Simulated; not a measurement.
# Calculated records

### λ, α²F and ρ(T) of Au (Fm-3m)

It takes space group Fm-3m (No. 225, cubic). The conventional cell has a = 4.159 Å, b = 4.159 Å, c = 4.159 Å, α = 90.00°, β = 90.00°, γ = 90.00°. Au has 12 Au at 2.94 Å nearest.

```xyz
1
Lattice="0.0000 2.0797 2.0797 2.0797 0.0000 2.0797 2.0797 2.0797 0.0000" Properties=species:S:1:pos:R:3 pbc="T T T"
Au    0.0000    0.0000    0.0000
```

- method: DFT PBE, scalar-relativistic, plane waves, PAW
- program: unnamed code
- settings of one run: cutoff 420 eV, 16×16×16 k-mesh, Methfessel-Paxton occupations, smearing width 0.2 eV, 24×24×24 scattering mesh, 4×4×4 q-mesh
- cost: 8 runs, 5.7 min in all on 4 threads of Arm Neoverse V2, shared host (the runs of this entry)
- notes: No spin–orbit coupling, which matters for Au. In the run quoted no mode is imaginary at the wavevectors of the 4×4×4 mesh; wavevectors off that mesh are interpolated. Only scattering by harmonic phonons counts; impurities, grain boundaries and thermal expansion are left out.
- run: PBE, q 4×4×4, k 16×16×16, scattering 24×24×24
- coupling constant λ: 0.199
- log mean phonon energy ħω_log: 8.29 meV
- states at the Fermi level: 0.146 states/eV/spin/cell
- resistivity at 300 K: 3 μΩ cm
- Drude plasma energy: 8.72 eV
- resistivity times mean free path: 8.68 × 10⁻¹⁶ Ω m²
- Hall coefficient at 300 K: -8.1 × 10⁻¹¹ m³/C
- change between its two finest scattering meshes: λ 0 %
- time of that run: 3 min

On the last rung that gave a resistivity at the base settings (q 4×4×4, k 16×16×16, scattering 24×24×24), Au (Fm-3m) has λ = 0.20 and a phonon-limited resistivity of 3 μΩ cm at 300 K.

[Logs are printed without paths, hosts, clocks, repeated set-up lines and the standing remarks that a program may print on its own settings, such as how far it seeks lower states.]

[Hosts, paths, dates, database ids (printed as entryN), source tags and the programs' standing remarks are cut or masked in the printed files.]
